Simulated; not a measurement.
A series of runs on BaSrInSbO6 (F-43m).

```xyz
10
Lattice="0.0000 4.1617 4.1617 4.1617 0.0000 4.1617 4.1617 4.1617 0.0000" Properties=species:S:1:pos:R:3 pbc="T T T"
Ba    2.0809    2.0809    2.0809
Sr    6.2426    6.2426    6.2426
In    0.0000    0.0000    0.0000
Sb    4.1617    4.1617    4.1617
O     2.1595    4.1617    4.1617
O     6.1640    4.1617    4.1617
O     4.1617    4.1617    6.1640
O     4.1617    4.1617    2.1595
O     4.1617    2.1595    4.1617
O     4.1617    6.1640    4.1617
```

The cell and positions are those that the Materials Project relaxed with its own functionals (PBE, PBE+U or r2SCAN), kept fixed. Spin-orbit coupling is left out unless a run names it.

Gaps on one mesh (4×4×4 mesh, 601 empty bands, screening to 150 eV, PAW set soft_1 files) as the start is changed. Program: an electronic-structure code.

```tsv
run	U (eV)	start gap (eV)	G0W0 gap (eV)
PBE	0	0.789	2.123
PBE+U(In-d,5)	5	0.791	2.138
PBE+U(In-d,10)	10	0.793	2.151
```

Q: Fit the last column against U by a straight line and predict the withheld run, PBE+U(In-d,6) (U = 6). How good is the prediction?

Least squares: the means are x = 5 and y = 2.137 eV; Σ(x − x̄)(y − ȳ) = 0.141 and Σ(x − x̄)² = 50, so the slope is 0.002821.

G0W0: 2.123 +0.00282 x eV, with an r.m.s. residual of 0.001 eV. It predicts 2.140 eV; the run gave 2.141 eV, a miss of +0.001 eV, 4 % of the range of the series. The prediction is good.

The slopes are 0.000 (start) and 0.003 (G0W0) eV per unit.

Limits: not at the basis limit; no spin-orbit coupling; coarse k mesh.

Measured cost of this study's runs, whether or not they are used above (G0W0, BaSrInSbO6, 10 atoms, k-mesh 4×4×4, cutoff 420 eV, 601 empty bands, screening cutoff 150 eV, contour deformation), all on 1 × NVIDIA H100 80GB HBM3 (shared by up to 6 runs) with 2 threads of AMD EPYC 7R13 (Zen 3), shared host:

| level | runs | wall time |
| --- | --- | --- |
| PBE | 1 | 33 s |
| PBE+U | 3 | 21 to 28 s each |

[Paths, hosts, dates, memory and timing lines, banners, echoed tables and standing remarks are left out of the program output.]

[Logs are printed without paths, hosts, clocks, repeated set-up lines and the standing remarks that a program may print on its own settings, such as how far it seeks lower states.]

[Runs of the session that timed out or met a known fault of the program may be left out.]

[Cells called generated may have been cut or substituted from an entry of the Crystallography Open Database or the Materials Project.]

[Hosts, paths, dates, database ids (printed as entryN), source tags and the programs' standing remarks are cut or masked in the printed files.]
